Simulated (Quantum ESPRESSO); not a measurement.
# CsCaH3 (Pm-3m): how dense a q mesh, part 2 of 4

How many wavevectors do the phonons of CsCaH3 (Pm-3m) need?

Quantum ESPRESSO 7.5; DFT LDA, scalar-relativistic, plane waves, GBRV ultrasoft pseudopotentials.

So far. Step 2 (A probe with smearing): A gap of 2.8 eV opens on this mesh, so the crystal is taken as an insulator; the start stands at -2.4 GPa. Step 4 (Self-consistent run for the response): The cell stands at 0.005 GPa, close enough for phonons. The relaxed cell has a = 4.466 Å (conventional setting).

## 5. Linear response on the mesh

Linear response treats each wavevector in the unit cell, with no supercell; the 2×2×2 mesh fixes the range of the force constants to be had.

Input file ph.in:

```
phonons
&INPUTPH
  prefix = 'x'
  outdir = './tmp'
  fildyn = 'x.dyn'
  tr2_ph = 1.0d-18
  epsil  = .true.
  ldisp  = .true.
  nq1    = 2
  nq2    = 2
  nq3    = 2
/
```

The run is started by

```sh
$ OMP_NUM_THREADS=1 mpirun -n 4 ph.x -nk 4 -in ph.in > ph.out
```

Numbers of over 12 decimals in the logs are rounded to 6 here.

Output:

```text
[banners, grids, parts of the stress and lines that vanish by symmetry left out]
[banner, memory and clock lines left out]
Program PHONON v.7.5

[...]
Exchange-correlation= PZ
                           (   1   1   0   0   0   0   0)
[...]
(   4 q-points):
[...]
kinetic-energy cut-off    =      40.0000  Ry
     charge density cut-off    =     240.0000  Ry
     convergence threshold     =      1.0E-18
[...]
Exchange-correlation= PZ
                           (   1   1   0   0   0   0   0)
[...]
q = (   0.0000000   0.0000000   0.0000000 )
     49 Sym.Ops. (with q -> -q+G )
     G cutoff =  432.9328  (  37561 G-vectors)     FFT grid: ( 45, 45, 45)
     G cutoff =  288.6219  (  20377 G-vectors)  smooth grid: ( 36, 36, 36)
     number of k points=    10
[...]
Mode symmetry, O_h (m-3m)  point group:
[...]
Dielectric constant
[...]
End of electric fields calculation
          Dielectric constant in cartesian axis
          (       3.888298122       0.000000000       0.000000000 )
          (       0.000000000       3.888298122       0.000000000 )
          (       0.000000000       0.000000000       3.888298122 )
          Effective charges (d Force / dE) in cartesian axis without acoustic sum rule applied (asr)
           atom    1  Cs    Mean Z*:        1.09076
      Ex  (        1.09076        0.00000        0.00000 )
      Ey  (        0.00000        1.09076        0.00000 )
      Ez  (        0.00000        0.00000        1.09076 )
           atom    2  Ca    Mean Z*:        1.92829
      Ex  (        1.92829        0.00000        0.00000 )
      Ey  (        0.00000        1.92829        0.00000 )
      Ez  (        0.00000        0.00000        1.92829 )
           atom    3  H     Mean Z*:       -1.01298
      Ex  (       -0.97001        0.00000        0.00000 )
      Ey  (        0.00000       -1.09891        0.00000 )
      Ez  (        0.00000        0.00000       -0.97001 )
           atom    4  H     Mean Z*:       -1.01298
      Ex  (       -1.09891        0.00000        0.00000 )
      Ey  (        0.00000       -0.97001        0.00000 )
      Ez  (        0.00000        0.00000       -0.97001 )
           atom    5  H     Mean Z*:       -1.01298
      Ex  (       -0.97001        0.00000        0.00000 )
      Ey  (        0.00000       -0.97001        0.00000 )
      Ez  (        0.00000        0.00000       -1.09891 )
          Effective charges Sum: Mean:       -0.01988
[...]
Effective charges (d Force / dE) in cartesian axis with asr applied:
           atom    1  Cs    Mean Z*:        1.09474
[...]
atom    2  Ca    Mean Z*:        1.93227
[...]
atom    3  H     Mean Z*:       -1.00900
[...]
atom    4  H     Mean Z*:       -1.00900
[...]
atom    5  H     Mean Z*:       -1.00900
[...]
Representation #   1 modes #   1   2   3
[...]
End of self-consistent calculation
     Convergence has been achieved
     Representation #   2 modes #   4   5   6
[...]
End of self-consistent calculation
     Convergence has been achieved
     Representation #   3 modes #   7   8   9
[...]
End of self-consistent calculation
     Convergence has been achieved
     Representation #   4 modes #  10  11  12
[...]
End of self-consistent calculation
     Convergence has been achieved
[...]
Convergence has been achieved
[...]
Dielectric constant in cartesian axis
          (       3.888298122       0.000000000       0.000000000 )
          (       0.000000000       3.888298122       0.000000000 )
          (       0.000000000       0.000000000       3.888298122 )
          Effective charges (d Force / dE) in cartesian axis without acoustic sum rule applied (asr)
           atom    1  Cs    Mean Z*:        1.09076
      Ex  (        1.09076        0.00000        0.00000 )
      Ey  (        0.00000        1.09076        0.00000 )
      Ez  (        0.00000        0.00000        1.09076 )
           atom    2  Ca    Mean Z*:        1.92829
      Ex  (        1.92829        0.00000        0.00000 )
      Ey  (        0.00000        1.92829        0.00000 )
      Ez  (        0.00000        0.00000        1.92829 )
           atom    3  H     Mean Z*:       -1.01298
      Ex  (       -0.97001        0.00000        0.00000 )
      Ey  (        0.00000       -1.09891        0.00000 )
      Ez  (        0.00000        0.00000       -0.97001 )
           atom    4  H     Mean Z*:       -1.01298
      Ex  (       -1.09891        0.00000        0.00000 )
      Ey  (        0.00000       -0.97001        0.00000 )
      Ez  (        0.00000        0.00000       -0.97001 )
           atom    5  H     Mean Z*:       -1.01298
      Ex  (       -0.97001        0.00000        0.00000 )
      Ey  (        0.00000       -0.97001        0.00000 )
      Ez  (        0.00000        0.00000       -1.09891 )
          Effective charges Sum: Mean:       -0.01988
[...]
Effective charges (d Force / dE) in cartesian axis with asr applied:
           atom    1  Cs    Mean Z*:        1.09474
[...]
atom    2  Ca    Mean Z*:        1.93227
[...]
atom    3  H     Mean Z*:       -1.00900
[...]
atom    4  H     Mean Z*:       -1.00900
[...]
atom    5  H     Mean Z*:       -1.00900
[...]
Effective charges (d P / du) in cartesian axis
[...]
q = (    0.000000000   0.000000000   0.000000000 )
[...]
freq (    1) =      -0.132064 [THz] =      -4.405184 [cm-1]
     freq (    2) =      -0.132064 [THz] =      -4.405184 [cm-1]
     freq (    3) =      -0.132064 [THz] =      -4.405184 [cm-1]
     freq (    4) =       3.510051 [THz] =     117.082697 [cm-1]
     freq (    5) =       3.510051 [THz] =     117.082697 [cm-1]
     freq (    6) =       3.510051 [THz] =     117.082697 [cm-1]
     freq (    7) =      12.906507 [THz] =     430.514724 [cm-1]
     freq (    8) =      12.906507 [THz] =     430.514724 [cm-1]
     freq (    9) =      12.906507 [THz] =     430.514724 [cm-1]
     freq (   10) =      13.774595 [THz] =     459.471024 [cm-1]
     freq (   11) =      13.774595 [THz] =     459.471024 [cm-1]
     freq (   12) =      13.774595 [THz] =     459.471024 [cm-1]
     freq (   13) =      33.410876 [THz] =    1114.466878 [cm-1]
     freq (   14) =      33.410876 [THz] =    1114.466878 [cm-1]
[...]
Mode symmetry, O_h (m-3m)  point group:
     freq (   1-   3) =         -4.4  [cm-1]   --> T_1u G_15  G_4- I
     freq (   4-   6) =        117.1  [cm-1]   --> T_1u G_15  G_4- I
     freq (   7-   9) =        430.5  [cm-1]   --> T_2u G_25  G_5-
     freq (  10-  12) =        459.5  [cm-1]   --> T_1u G_15  G_4- I
     freq (  13-  15) =       1114.5  [cm-1]   --> T_1u G_15  G_4- I
[...]
Mode symmetry, D_4h(4/mmm) point group:
[...]
Representation #   1 mode #   1
[...]
Convergence has been achieved
     Representation #   2 mode #   2
[...]
Convergence has been achieved
     Representation #   3 mode #   3
[...]
Convergence has been achieved
     Representation #   4 modes #   4   5
[...]
Convergence has been achieved
     Representation #   5 modes #   6   7
[...]
Convergence has been achieved
     Representation #   6 modes #   8   9
[...]
Convergence has been achieved
     Representation #   7 mode #  10
[...]
Convergence has been achieved
[...]
Convergence has been achieved
     Representation #   9 modes #  12  13
[...]
Convergence has been achieved
[...]
q = (    0.000000000   0.000000000  -0.500000000 )
[...]
Mode symmetry, D_4h(4/mmm) point group:
     freq (   1-   2) =         59.5  [cm-1]   --> E_u  X_5' M_5'
     freq (   3-   3) =         74.9  [cm-1]   --> A_2u X_4' M_4'
     freq (   4-   5) =        111.8  [cm-1]   --> E_g  X_5  M_5
     freq (   6-   6) =        190.7  [cm-1]   --> A_1g X_1  M_1
     freq (   7-   8) =        487.4  [cm-1]   --> E_u  X_5' M_5'
     freq (   9-  10) =        497.4  [cm-1]   --> E_g  X_5  M_5
     freq (  11-  11) =        503.0  [cm-1]   --> B_1g X_2  M_2
     freq (  12-  12) =        711.7  [cm-1]   --> A_1g X_1  M_1
     freq (  13-  14) =       1113.8  [cm-1]   --> E_g  X_5  M_5
     freq (  15-  15) =       1235.9  [cm-1]   --> A_2u X_4' M_4'
[...]
Mode symmetry, D_4h(4/mmm) point group:
[...]
Representation #   8 mode #   9
[...]
Convergence has been achieved
     Representation #  11 modes #  14  15
[...]
Convergence has been achieved
[...]
q = (    0.000000000  -0.500000000  -0.500000000 )
[...]
Mode symmetry, D_4h(4/mmm) point group:
     freq (   1-   1) =         58.4  [cm-1]   --> A_2u X_4' M_4'
     freq (   2-   3) =         63.2  [cm-1]   --> E_u  X_5' M_5'
     freq (   4-   4) =        121.7  [cm-1]   --> B_1u X_2' M_2'
     freq (   5-   6) =        197.6  [cm-1]   --> E_u  X_5' M_5'
     freq (   7-   7) =        413.2  [cm-1]   --> B_1g X_2  M_2
     freq (   8-   9) =        485.8  [cm-1]   --> E_u  X_5' M_5'
     freq (  10-  11) =        529.7  [cm-1]   --> E_g  X_5  M_5
     freq (  12-  12) =        704.7  [cm-1]   --> A_1g X_1  M_1
     freq (  13-  13) =       1112.5  [cm-1]   --> B_1u X_2' M_2'
     freq (  14-  14) =       1140.7  [cm-1]   --> A_2g X_4  M_4
     freq (  15-  15) =       1281.0  [cm-1]   --> B_2g X_3  M_3
[...]
Mode symmetry, O_h (m-3m)  point group:
[...]
Convergence has been achieved
     Representation #   2 mode #   4
[...]
Convergence has been achieved
     Representation #   3 modes #   5   6
[...]
Convergence has been achieved
[...]
Convergence has been achieved
     Representation #   5 modes #  10  11  12
[...]
End of self-consistent calculation
     Convergence has been achieved
     Representation #   6 modes #  13  14  15
[...]
End of self-consistent calculation
     Convergence has been achieved
[...]
q = (   -0.500000000  -0.500000000  -0.500000000 )
[...]
freq (    8) =      11.174570 [THz] =     372.743544 [cm-1]
     freq (    9) =      11.174570 [THz] =     372.743544 [cm-1]
     freq (   10) =      17.807077 [THz] =     593.980141 [cm-1]
     freq (   11) =      17.807077 [THz] =     593.980141 [cm-1]
     freq (   12) =      17.807077 [THz] =     593.980141 [cm-1]
     freq (   13) =      34.230410 [THz] =    1141.803590 [cm-1]
     freq (   14) =      34.230410 [THz] =    1141.803590 [cm-1]
     freq (   15) =      39.046943 [THz] =    1302.465815 [cm-1]
[...]
Mode symmetry, O_h (m-3m)  point group:
     freq (   1-   3) =         68.6  [cm-1]   --> T_1u G_15  G_4-
     freq (   4-   6) =        207.9  [cm-1]   --> T_2g G_25' G_5+
     freq (   7-   9) =        372.7  [cm-1]   --> T_2u G_25  G_5-
     freq (  10-  12) =        594.0  [cm-1]   --> T_1u G_15  G_4-
     freq (  13-  14) =       1141.8  [cm-1]   --> E_u  G_12' G_3-
     freq (  15-  15) =       1302.5  [cm-1]   --> A_2u G_2'  G_2-
```

The job ended after 8.2 min (4 MPI ranks of Arm Neoverse V2, shared host).

Numbers from this step:

| Property | Result |
| --- | --- |
| miss of the charge sum rule | 0.01988 e |
| largest acoustic frequency at the zone centre before the sum rule | -4.41 cm⁻¹ |
| highest optical zone-centre mode (no LO-TO term) | 1114 cm⁻¹ |
| lowest optical zone-centre mode | 117.1 cm⁻¹ |
| mean high-frequency dielectric constant | 3.888 |
| largest Born charge in size (third of the trace) | 1.928 e |
| lowest mode on the q mesh (acoustic ones at the zone centre apart) | 58.38 cm⁻¹ |

Frequencies (cm⁻¹) at each irreducible wavevector; negative means imaginary. Frequencies by wavevector:

| q (fractions) | star | mode 1 | mode 2 | mode 3 | mode 4 | mode 13 | mode 14 | mode 15 |
| --- | --- | --- | --- | --- | --- | --- | --- | --- |
| 0 0 0 | 1 | -4.41 | -4.41 | -4.41 | 117.1 | 1114 | 1114 | 1114 |
| 0 0 -0.5 | 3 | 59.54 | 59.54 | 74.9 | 111.8 | 1114 | 1114 | 1236 |
| 0 -0.5 -0.5 | 3 | 58.38 | 63.2 | 63.2 | 121.7 | 1112 | 1141 | 1281 |
| -0.5 -0.5 -0.5 | 1 | 68.61 | 68.61 | 68.61 | 207.9 | 1142 | 1142 | 1302 |

Optical modes; normalised displacements of the dynamical-matrix file. Modes at Γ, with each element's share of the kinetic energy:

| mode | frequency (cm⁻¹) | symmetry | Cs % | Ca % | H % |
| --- | --- | --- | --- | --- | --- |
| 1 | 117.1 | T1u | 24 | 73 | 2 |
| 2 | 117.1 | T1u | 24 | 73 | 2 |
| 3 | 117.1 | T1u | 24 | 73 | 2 |
| 4 | 430.5 | T2u | 0 | 0 | 100 |
| 5 | 430.5 | T2u | 0 | 0 | 100 |
| 6 | 430.5 | T2u | 0 | 0 | 100 |
| 7 | 459.5 | T1u | 0 | 2 | 98 |
| 8 | 459.5 | T1u | 0 | 2 | 98 |
| 9 | 459.5 | T1u | 0 | 2 | 98 |
| 10 | 1114.5 | T1u | 0 | 2 | 98 |
| 11 | 1114.5 | T1u | 0 | 2 | 98 |
| 12 | 1114.5 | T1u | 0 | 2 | 98 |

Displacements in mode 3 (117.1 cm⁻¹), the largest set to 1:
```
Cs1 -0.32  0.04  0.04
Ca2  1.00 -0.14 -0.14
H3   0.53 -0.12 -0.07
H4   0.87 -0.07 -0.07
H5   0.53 -0.07 -0.12
```

Displacements in mode 11 (1114.5 cm⁻¹), the largest set to 1:
```
Cs1  0.00  0.00  0.00
Ca2  0.00  0.00 -0.02
H3   0.00  0.00 -0.05
H4   0.00  0.00 -0.05
H5   0.00  0.00  1.00
```

Born charge (rows field, columns displacement), before the sum rule (e), principal values of the symmetric part by kind of site:

| atom | atoms with these values | low | middle | high | mean |
| --- | --- | --- | --- | --- | --- |
| Cs1 | 1 | 1.09 | 1.09 | 1.09 | 1.09 |
| Ca2 | 1 | 1.93 | 1.93 | 1.93 | 1.93 |
| H3 | 3 | -1.10 | -0.97 | -0.97 | -1.01 |

In full for Ca2:

```
1.93 0.00 0.00
0.00 1.93 0.00
0.00 0.00 1.93
```

High-frequency dielectric tensor:

```
3.89 0.00 0.00
0.00 3.89 0.00
0.00 0.00 3.89
```

The acoustic modes at Γ come out as far as 4.4 cm⁻¹ from zero, where they should vanish, a small numerical error; the Born charges miss their sum rule by 0.020 e, which is good.

## 6. Fourier transform to real space

The dynamical matrices of the mesh are Fourier-transformed to force constants in real space, after the long-range dipole part is taken out.

Input file q2r.in:

```
&INPUT
  fildyn = 'x.dyn'
  zasr   = 'simple'
  flfrc  = 'x.fc'
/
```

The run is started by

```sh
$ q2r.x < q2r.in > q2r.out
```

Output:

```text
[banners, grids, parts of the stress and lines that vanish by symmetry left out]
[banner, memory and clock lines left out]
Program Q2R v.7.5

  reading grid info from file x.dyn0

  reading force constants from file x.dyn1
 macroscopic fields = T
   3.88830   0.00000   0.00000
   0.00000   3.88830   0.00000
[...]
na=            1
[...]
na=            2
[...]
na=            3
[...]
na=            4
[...]
na=            5
[...]
0.00000  -0.97001   0.00000
   0.00000   0.00000  -1.09891
  alpha Ewald:    1.803887
  nqs=            1
 q=   0.00000000  0.00000000  0.00000000
  reading force constants from file x.dyn2
  alpha Ewald:    1.803887
  nqs=            3
 q=   0.00000000  0.00000000 -0.50000000
[...]
reading force constants from file x.dyn3
  alpha Ewald:    1.803887
  nqs=            3
[...]
q=  -0.50000000  0.00000000 -0.50000000
  reading force constants from file x.dyn4
  alpha Ewald:    1.803887
  nqs=            1
 q=  -0.50000000 -0.50000000 -0.50000000

      q-space grid ok, #points =    8

      fft-check success (sum of imaginary terms < 10^-12)
```

Wall time 0.49 s (1 thread).

## 7. Dispersion

From the force constants any wavevector is cheap; points of the mesh come back as solved, but for the sum rule and, in polar crystals, the LO-TO term at Γ; the rest is interpolation.

Input file matdyn.in:

```
&INPUT
  asr              = 'simple'
  flfrc            = 'x.fc'
  flfrq            = 'x.freq'
  flvec            = 'x.modes'
  q_in_band_form   = .true.
  q_in_cryst_coord = .true.
/
8
  0.0000000   0.0000000   0.0000000  12  ! GAMMA
  0.0000000   0.5000000   0.0000000  12  ! X
  0.5000000   0.5000000   0.0000000  12  ! M
  0.0000000   0.0000000   0.0000000  12  ! GAMMA
  0.5000000   0.5000000   0.5000000  12  ! R
  0.0000000   0.5000000   0.0000000   1  ! X
  0.5000000   0.5000000   0.5000000  12  ! R
  0.5000000   0.5000000   0.0000000   1  ! M
```

The run is started by

```sh
$ matdyn.x -in matdyn.in > matdyn.out
```

Output:

```text
[banner, memory and clock lines left out]
Program MATDYN v.7.5

 mass for atomic type   1 not given; uses mass from file x.fc
 mass for atomic type   2 not given; uses mass from file x.fc
 mass for atomic type   3 not given; uses mass from file x.fc
```

Elapsed: 0.59 s, on 1 thread.

Numbers from this step:

| Quantity | Value |
| --- | --- |
| lowest frequency on the path | 0 cm⁻¹ |

Matdyn.x, sum rule simple. The phonon branches at the labelled points (cm⁻¹):

| point | branch 1 | branch 2 | branch 3 | branch 4 | branch 12 | branch 13 | branch 14 | branch 15 |
| --- | --- | --- | --- | --- | --- | --- | --- | --- |
| Γ | 0 | 0 | 0 | 117 | 680 | 1115 | 1115 | 1199 |
| halfway | 42 | 42 | 60 | 115 | 696 | 1114 | 1114 | 1217 |
| X | 60 | 60 | 75 | 112 | 712 | 1114 | 1114 | 1236 |
| halfway | 59 | 62 | 67 | 118 | 699 | 1113 | 1131 | 1256 |
| M | 58 | 63 | 63 | 122 | 705 | 1113 | 1141 | 1281 |
| halfway | 52 | 53 | 67 | 117 | 694 | 1114 | 1126 | 1234 |
| Γ | 0 | 0 | 0 | 117 | 680 | 1115 | 1115 | 1199 |
| halfway | 59 | 59 | 65 | 165 | 677 | 1128 | 1128 | 1248 |
| R | 69 | 69 | 69 | 208 | 594 | 1142 | 1142 | 1303 |
| halfway | 61 | 64 | 66 | 167 | 665 | 1129 | 1133 | 1269 |
| X | 60 | 60 | 75 | 112 | 712 | 1114 | 1114 | 1236 |
| jump to R | 69 | 69 | 69 | 208 | 594 | 1142 | 1142 | 1303 |
| halfway | 64 | 66 | 66 | 172 | 651 | 1131 | 1141 | 1288 |
| M | 58 | 63 | 63 | 122 | 705 | 1113 | 1141 | 1281 |

All branches are real along the path.

## 8. Density of states

Sums over the zone need many more wavevectors than were solved, so the interpolation is sampled on a dense mesh.

Input file matdyn.in:

```
&INPUT
  asr    = 'simple'
  flfrc  = 'x.fc'
  dos    = .true.
  fldos  = 'x.dos'
  nk1    = 10
  nk2    = 10
  nk3    = 10
  deltaE = 1.0
/
```

The run is started by

```sh
$ matdyn.x -in matdyn.in > matdyn.out
```

Output:

```text
[banner, memory and clock lines left out]
Program MATDYN v.7.5

 mass for atomic type   1 not given; uses mass from file x.fc
 mass for atomic type   2 not given; uses mass from file x.fc
 mass for atomic type   3 not given; uses mass from file x.fc
```

Elapsed: 14 s, on 1 thread.

This step gave:

```
share of modes beyond 3i cm⁻¹ on the dense interpolated mesh : 0
zero-point energy per atom                                   : 90.19 meV
heat capacity at 300 K                                       : 16.42 J/(mol atoms K)
vibrational entropy at 300 K                                 : 21.18 J/(mol atoms K)
```

The phonon density of states has structure finer than the step of the table below, so its rows give means over 50 cm⁻¹, whole bins alone (the curve runs from 0 to 1296 cm⁻¹). Peaks (cm⁻¹: height): total 64.0: 0.204, 192.0: 0.0565, 696.0: 0.0429, 1120.0: 0.0897; Ca 120.0: 0.0398, 192.0: 0.0545; Cs 64.0: 0.200; H 440.0: 0.0417, 696.0: 0.0424, 1120.0: 0.0885, 1240.0: 0.0160.

Tetrahedra. Table of phonon density of states by wavenumber; means over each step; values in 1/cm⁻¹/cell:

| wavenumber (cm⁻¹) | total | Ca | Cs | H |
| --- | --- | --- | --- | --- |
| 50 | 0.0586 | 0.00180 | 0.0567 | 9.8e-5 |
| 100 | 0.00968 | 0.00770 | 0.00177 | 2.1e-4 |
| 150 | 0.0269 | 0.0253 | 1.0e-3 | 5.7e-4 |
| 200 | 0.0246 | 0.0238 | 4.2e-4 | 4.0e-4 |
| 250 | 0 | 0 | 0 | 0 |
| 300 | 0 | 0 | 0 | 0 |
| 350 | 5.2e-5 | 0 | 0 | 5.2e-5 |
| 400 | 0.0121 | 2.5e-5 | 0 | 0.0121 |
| 450 | 0.0348 | 1.8e-4 | 4.6e-6 | 0.0346 |
| 500 | 0.0287 | 2.5e-4 | 5.0e-6 | 0.0284 |
| 550 | 0.0197 | 8.4e-5 | 0 | 0.0196 |
| 600 | 0.00515 | 7.3e-6 | 0 | 0.00514 |
| 650 | 0.00413 | 2.0e-5 | 3.0e-7 | 0.00411 |
| 700 | 0.0152 | 1.8e-4 | 9.3e-6 | 0.0151 |
| 750 | 0 | 0 | 0 | 0 |
| 800 | 0 | 0 | 0 | 0 |
| 850 | 0 | 0 | 0 | 0 |
| 900 | 0 | 0 | 0 | 0 |
| 950 | 0 | 0 | 0 | 0 |
| 1000 | 0 | 0 | 0 | 0 |
| 1050 | 0 | 0 | 0 | 0 |
| 1100 | 0.0209 | 2.9e-4 | 0 | 0.0206 |
| 1150 | 0.0194 | 1.2e-4 | 0 | 0.0193 |
| 1200 | 0.00234 | 3.6e-5 | 0 | 0.00230 |
| 1250 | 0.0139 | 7.0e-5 | 0 | 0.0139 |

Harmonic thermodynamic functions per atom, summed over the density of states scaled to three modes an atom; melting is ignored. Thermodynamic functions:

| T (K) | F_vib (meV/atom) | S (J/mol-atom/K) | C_V (J/mol-atom/K) |
| --- | --- | --- | --- |
| 0 | 90.19 | 0 | 0 |
| 50 | 89.62 | 3.256 | 5.067 |
| 100 | 86.68 | 7.896 | 8.37 |
| 200 | 74.57 | 15.21 | 13.07 |
| 300 | 55.61 | 21.18 | 16.42 |
| 400 | 30.96 | 26.24 | 18.7 |
| 500 | 1.46 | 30.59 | 20.27 |
| 600 | -32.25 | 34.39 | 21.37 |
| 700 | -69.67 | 37.75 | 22.14 |
| 800 | -110.4 | 40.74 | 22.7 |
| 900 | -154 | 43.44 | 23.12 |
| 1000 | -200.3 | 45.9 | 23.43 |

At 300 K the heat capacity has reached 66 % of the Dulong-Petit value.

[end of part 2 of 4]

[Host names and launcher messages were left out of these logs when they were recorded.]

[Logs are printed without paths, hosts, clocks, repeated set-up lines and the standing remarks that a program may print on its own settings, such as how far it seeks lower states.]

[Hosts, paths, dates, database ids (printed as entryN), source tags and the programs' standing remarks are cut or masked in the printed files.]
